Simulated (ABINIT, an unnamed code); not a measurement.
# A GW run on ScHO2 (P6_3/mmc) in ABINIT, with inputs changed

A base run on ScHO2 (P6_3/mmc), then changed inputs.

Calculated with ABINIT 10.8.3; PBEsol and many-body steps on it, plane waves.

## (1) The structure

It takes space group P6_3/mmc (No. 194, hexagonal). The conventional cell has a = 3.234 Å, b = 3.234 Å, c = 9.062 Å, α = 90.00°, β = 90.00°, γ = 120.00°. Nearest to Sc lie 6 O at 2.14 Å. H has 2 O at 1.22 Å nearest. Nearest to O lie 1 H at 1.22 Å and 3 Sc at 2.14 Å. Farther neighbours and most contacts between anions are not listed.

Structure file:

```cif
data_structure
_symmetry_space_group_name_H-M 'P 1'
_symmetry_Int_Tables_number 1
_cell_length_a 3.2335
_cell_length_b 3.2335
_cell_length_c 9.0621
_cell_angle_alpha 90.000
_cell_angle_beta 90.000
_cell_angle_gamma 120.000
_cell_volume 82.06
loop_
_atom_site_label
_atom_site_type_symbol
_atom_site_fract_x
_atom_site_fract_y
_atom_site_fract_z
_atom_site_occupancy
Sc1 Sc 0.00000 0.00000 0.50000 1
Sc2 Sc 0.00000 0.00000 0.00000 1
H3 H 0.66667 0.33333 0.75000 1
H4 H 0.33333 0.66667 0.25000 1
O5 O 0.66667 0.33333 0.61559 1
O6 O 0.66667 0.33333 0.88441 1
O7 O 0.33333 0.66667 0.11559 1
O8 O 0.33333 0.66667 0.38441 1
```

The cell and positions are those that the Materials Project relaxed with its own functionals (PBE, PBE+U or r2SCAN), kept fixed.

## (2) Screening, 3×3×1 mesh, 78 bands, screening to 114.3 eV

This step: ABINIT 10.8.3; RPA screening on PBEsol, plane waves, norm-conserving pseudopotentials.

The RPA dielectric matrix is built and inverted for each q.

File run.abi:

```
acell 3*1.0 Angstrom
rprim 
  3.233532062406 -0.000000000001 0.000000000000
  -1.616766031202 2.800320909996 0.000000000000
  0.000000000000 0.000000000000 9.062126000000
ntypat 3
znucl 21 1 8
natom 8
typat 1 1 2 2 3 3 3 3
xred 
  0.000000000000 0.000000000000 0.500000000000
  0.000000000000 0.000000000000 0.000000000000
  0.666666666667 0.333333333333 0.750000000000
  0.333333333333 0.666666666667 0.250000000000
  0.666666666667 0.333333333333 0.615588000000
  0.666666666667 0.333333333333 0.884412000000
  0.333333333333 0.666666666667 0.115588000000
  0.333333333333 0.666666666667 0.384412000000
pp_dirpath "pseudos"
pseudos "Sc.upf, H.upf, O.upf"
ecut 36
ngkpt 3 3 1
nshiftk 1
shiftk 0 0 0
kptopt 1
chksymbreak 0
istwfk *1
occopt 1
irdwfk 1
optdriver 3
nband 78
ecuteps 4.2
inclvkb 2
awtr 1
symchi 1
indata_prefix "in"
outdata_prefix "out"
tmpdata_prefix "tmp"
```

Command:

```console
OMP_NUM_THREADS=1 mpirun -n 4 abinit run.abi > log
```

What it wrote:

```text
.Version 10.8.3 of ABINIT. v10.8.2 released Aug 2026.

 Symmetries : space group P6_3/m m c (#194); Bravais hP (primitive hexag.)
[... echo of the input left out ...]
== DATASET  1 ==================================================================
-   mpi_nproc: 4, omp_nthreads: 1 (-1 if OMP is not activated)

--- !DatasetInfo
iteration_state: {dtset: 1, }
dimensions: {natom: 8, nkpt: 3, mband: 78, nsppol: 1, nspinor: 1, nspden: 1, mpw: 5730, }
cutoff_energies: {ecut:  36.0, pawecutdg:  -1.0, }
electrons: {nelect:   4.80000000E+01, charge:   0.00000000E+00, occopt:   1.00000000E+00, tsmear:   1.00000000E-02, }

 SCREENING: Calculation of the susceptibility and dielectric matrices

 Based on a program developped by R.W. Godby, V. Olevano, G. Onida, and L. Reining.
 Incorporated in ABINIT by V. Olevano, G.-M. Rignanese, and M. Torrent.
.Using double precision arithmetic ; gwpc =  8

[... cell and pseudopotentials left out ...]
--------------------------------------------------------------------------------

 ==== K-mesh for the wavefunctions ====
 Number of points in the irreducible wedge :     3
[... list of points left out ...]
 Together with 24 symmetry operations and time-reversal symmetry
 yields     9 points in the full Brillouin Zone.

 ==== Q-mesh for the screening function ====
 Number of points in the irreducible wedge :     3
[... list of points left out ...]
 Together with 24 symmetry operations and time-reversal symmetry
 yields     9 points in the full Brillouin Zone.

 setmesh: FFT mesh size selected  =    20x   20x   64
          total number of points  =        25600

 vcoul_init : cutoff-mode = AUXILIARY_FUNCTION
 q-points for optical limit:   1
     1)      0.000010    0.000020    0.000030

- screening: taking advantage of time-reversal symmetry
- Maximum band index for partially occupied states nbvw = 24
- Remaining bands to be divided among processors   nbcw = 54
- Number of bands treated by each node ~13

 Number of electrons calculated from density =   48.0000; Expected =   48.0000
 average of density, n =  0.086682
 r_s =    1.4017
 omega_plasma =   28.4001 [eV]

 calculating chi0 at frequencies [eV] :
  1    0.000000E+00    0.000000E+00
  2    0.000000E+00    2.840013E+01

--------------------------------------------------------------------------------
  q-point number  1        q = ( 0.000000, 0.000000, 0.000000) [r.l.u.]
--------------------------------------------------------------------------------
[... chi0 elements left out ...]
 For q-point:  0.000010 0.000020 0.000030
  dielectric constant =   4.1218
  dielectric constant without local fields =   4.4193

  Average fulfillment of the sum rule on Im[epsilon] for q-point    1 :     50.51  [%]
[... wings left out ...]
  q-point number  2        q = ( 0.333333, 0.000000, 0.000000) [r.l.u.]
--------------------------------------------------------------------------------
[... chi0 elements left out ...]
  Average fulfillment of the sum rule on Im[epsilon] for q-point    2 :     49.08  [%]

 [... 1 further q-points ...]
```

Wall time 12 s (4 MPI ranks of Arm Neoverse V1, shared host); peak memory 0.69 GiB.

Numbers from this step:

| Quantity | Value |
| --- | --- |
| ε∞ with local fields, on this mesh, along the program's q direction | 4.122 |
| the same without local fields | 4.419 |
| plasma frequency | 28.40 eV |
| plane waves in the screening matrix | 225 |

Local fields lower ε∞ by 7 %. On a Γ-centred mesh this coarse the value itself is usually too large, while a short band sum pulls it down.

## (3) Base

The self-energy is evaluated for the states that the input lists, and the levels follow from it, in one-shot runs by the linearised quasiparticle equation.

This step: G0W0 on PBEsol, plane waves, norm-conserving pseudopotentials.

run.abi, as its differences from that of step 2:

```diff
@@ -29,8 +29,17 @@
 irdwfk 1
-optdriver 3
+optdriver 4
 nband 78
+gwcalctyp 0
+ecutsigx 36
+symsigma 1
+nkptgw 2
+kptgw 
+  0.0000000000 0.0000000000 0.0000000000
+  0.3333333333 0.0000000000 0.0000000000
+bdgw 
+  23 27
+  23 26
 ecuteps 4.2
-inclvkb 2
-awtr 1
-symchi 1
+irdscr 1
+ppmodel 1
 indata_prefix "in"
```

What it wrote:

```text
.Version 10.8.3 of ABINIT. v10.8.2 released Aug 2026.

 Symmetries : space group P6_3/m m c (#194); Bravais hP (primitive hexag.)
[... echo of the input left out ...]
== DATASET  1 ==================================================================
-   mpi_nproc: 4, omp_nthreads: 1 (-1 if OMP is not activated)

--- !DatasetInfo
iteration_state: {dtset: 1, }
dimensions: {natom: 8, nkpt: 3, mband: 78, nsppol: 1, nspinor: 1, nspden: 1, mpw: 5730, }
cutoff_energies: {ecut:  36.0, pawecutdg:  -1.0, }
electrons: {nelect:   4.80000000E+01, charge:   0.00000000E+00, occopt:   1.00000000E+00, tsmear:   1.00000000E-02, }

 SIGMA: Calculation of the GW corrections

 Based on a program developped by R.W. Godby, V. Olevano, G. Onida, and L. Reining.
 Incorporated in ABINIT by V. Olevano, G.-M. Rignanese, and M. Torrent.
.Using double precision arithmetic ; gwpc =  8

[... cell and pseudopotentials left out ...]
--------------------------------------------------------------------------------

 ==== K-mesh for the wavefunctions ====
 Number of points in the irreducible wedge :     3
[... list of points left out ...]
 Together with 24 symmetry operations and time-reversal symmetry
 yields     9 points in the full Brillouin Zone.

 ==== Q-mesh for screening function ====
 Number of points in the irreducible wedge :     3
[... list of points left out ...]
 Together with 24 symmetry operations and time-reversal symmetry
 yields     9 points in the full Brillouin Zone.

 vcoul_init : cutoff-mode = AUXILIARY_FUNCTION
 q-points for optical limit:   1
     1)      0.000010    0.000020    0.000030
 setmesh: FFT mesh size selected  =    30x   30x   96
          total number of points  =        86400

 Number of electrons calculated from density =   48.0000; Expected =   48.0000
 average of density, n =  0.086682
 r_s =    1.4017
 omega_plasma =   28.4001 [eV]

 === KS Band Gaps ===
  >>>> For spin  1
   Minimum direct gap =   4.0817 [eV], located at k-point      :   0.3333  0.0000  0.0000
   Fundamental gap    =   4.0254 [eV], Top of valence bands at :   0.0000  0.0000  0.0000
                                       Bottom of conduction at :   0.3333  0.0000  0.0000
 SIGMA fundamental parameters:
 PLASMON POLE MODEL  1
 number of plane-waves for SigmaX                 5717
 number of plane-waves for SigmaC and W            225
 number of plane-waves for wavefunctions          5717
 number of bands                                    78
 number of independent spin polarizations            1
 number of spinorial components                      1
 number of k-points in IBZ                           3
 number of q-points in IBZ                           3
 number of symmetry operations                      24
 number of k-points in BZ                            9
 number of q-points in BZ                            9
 number of frequencies for dSigma/dE                 9
 frequency step for dSigma/dE [eV]                0.25
 number of omega for Sigma on real axis              0
 max omega for Sigma on real axis  [eV]           0.00
 zcut for avoiding poles [eV]                     0.10

 EPSILON^-1 parameters (SCR file):
 dimension of the eps^-1 matrix on file            225
 dimension of the eps^-1 matrix used               225
 number of plane-waves for wavefunctions          5717
 number of bands                                    78
 number of q-points in IBZ                           3
 number of frequencies                               2
 number of real frequencies                          1
 number of imag frequencies                          1

 matrix elements of self-energy operator (all in [eV])

 Perturbative Calculation

--- !SelfEnergy_ee
iteration_state: {dtset: 1, }
kpoint     : [   0.000,    0.000,    0.000, ]
spin       : 1
KS_gap     :    4.673
QP_gap     :    7.197
Delta_QP_KS:    2.524
data: !SigmaeeData |
     Band     E0 <VxcDFT>   SigX SigC(E0)      Z dSigC/dE  Sig(E)    E-E0       E
       23   3.065 -19.959 -25.481   5.073   0.783  -0.277 -20.311  -0.352   2.713
       24   3.065 -19.959 -25.481   5.073   0.783  -0.277 -20.311  -0.352   2.713
       25   7.738 -15.155  -7.946  -4.531   0.811  -0.233 -12.983   2.172   9.910
       26   7.937 -17.697  -9.444  -4.870   0.803  -0.245 -14.980   2.718  10.654
       27   7.937 -17.697  -9.444  -4.870   0.803  -0.245 -14.980   2.718  10.654

--- !SelfEnergy_ee
iteration_state: {dtset: 1, }
kpoint     : [   0.333,    0.000,    0.000, ]
spin       : 1
KS_gap     :    4.082
QP_gap     :    6.676
Delta_QP_KS:    2.595
data: !SigmaeeData |
     Band     E0 <VxcDFT>   SigX SigC(E0)      Z dSigC/dE  Sig(E)    E-E0       E
       23   2.466 -19.323 -24.863   4.982   0.782  -0.278 -19.760  -0.437   2.029
       24   3.009 -20.095 -25.293   4.856   0.787  -0.271 -20.364  -0.269   2.740
       25   7.090 -15.846  -8.551  -4.441   0.815  -0.227 -13.520   2.326   9.416
       26   7.838 -17.582 -10.046  -4.401   0.804  -0.243 -15.060   2.522  10.360

== END DATASET(S) ==============================================================
================================================================================

 -outvars: echo values of variables after computation  --------
           etotal      0.0000000000E+00
            nband          78
             nkpt           3
          spgroup         194
 [... the other variables as echoed above ...]

 Calculation completed.
```

It took 6.5 s on 4 MPI ranks; peak memory 0.55 GiB; 26 s of CPU time.

This step gave:

| Property | Result |
| --- | --- |
| G0W0 gap on the points computed | 6.676 eV |
| starting gap on the mesh | 4.026 eV |
| k of the valence top | 0.3333, 0, 0 |
| k of the conduction bottom | 0.3333, 0, 0 |
| Z at the valence top | 0.787 |
| Z at the conduction bottom | 0.815 |
| least direct G0W0 gap on the computed points | 6.676 eV |

The gap on the mesh goes from 4.03 eV to 6.68 eV, a correction of +2.65 eV.

[end of part 1 of 2]

[Paths, hosts, dates, memory and timing lines, banners, echoed tables and standing remarks are left out of the program output.]

[Logs are printed without paths, hosts, clocks, repeated set-up lines and the standing remarks that a program may print on its own settings, such as how far it seeks lower states.]

[Runs of the session that timed out or met a known fault of the program may be left out.]

[Hosts, paths, dates, database ids (printed as entryN), source tags and the programs' standing remarks are cut or masked in the printed files.]

[G0W0 gaps are taken among the corrected bands and points alone; a level outside them can change the order at an edge.]

[Where the unnamed code stands beside ABINIT at settings called matched, ABINIT's density can come from a denser mesh and the files from another edition; pairs whose starting gaps differed by over 0.03 eV were left out, so agreement reads better than it is.]
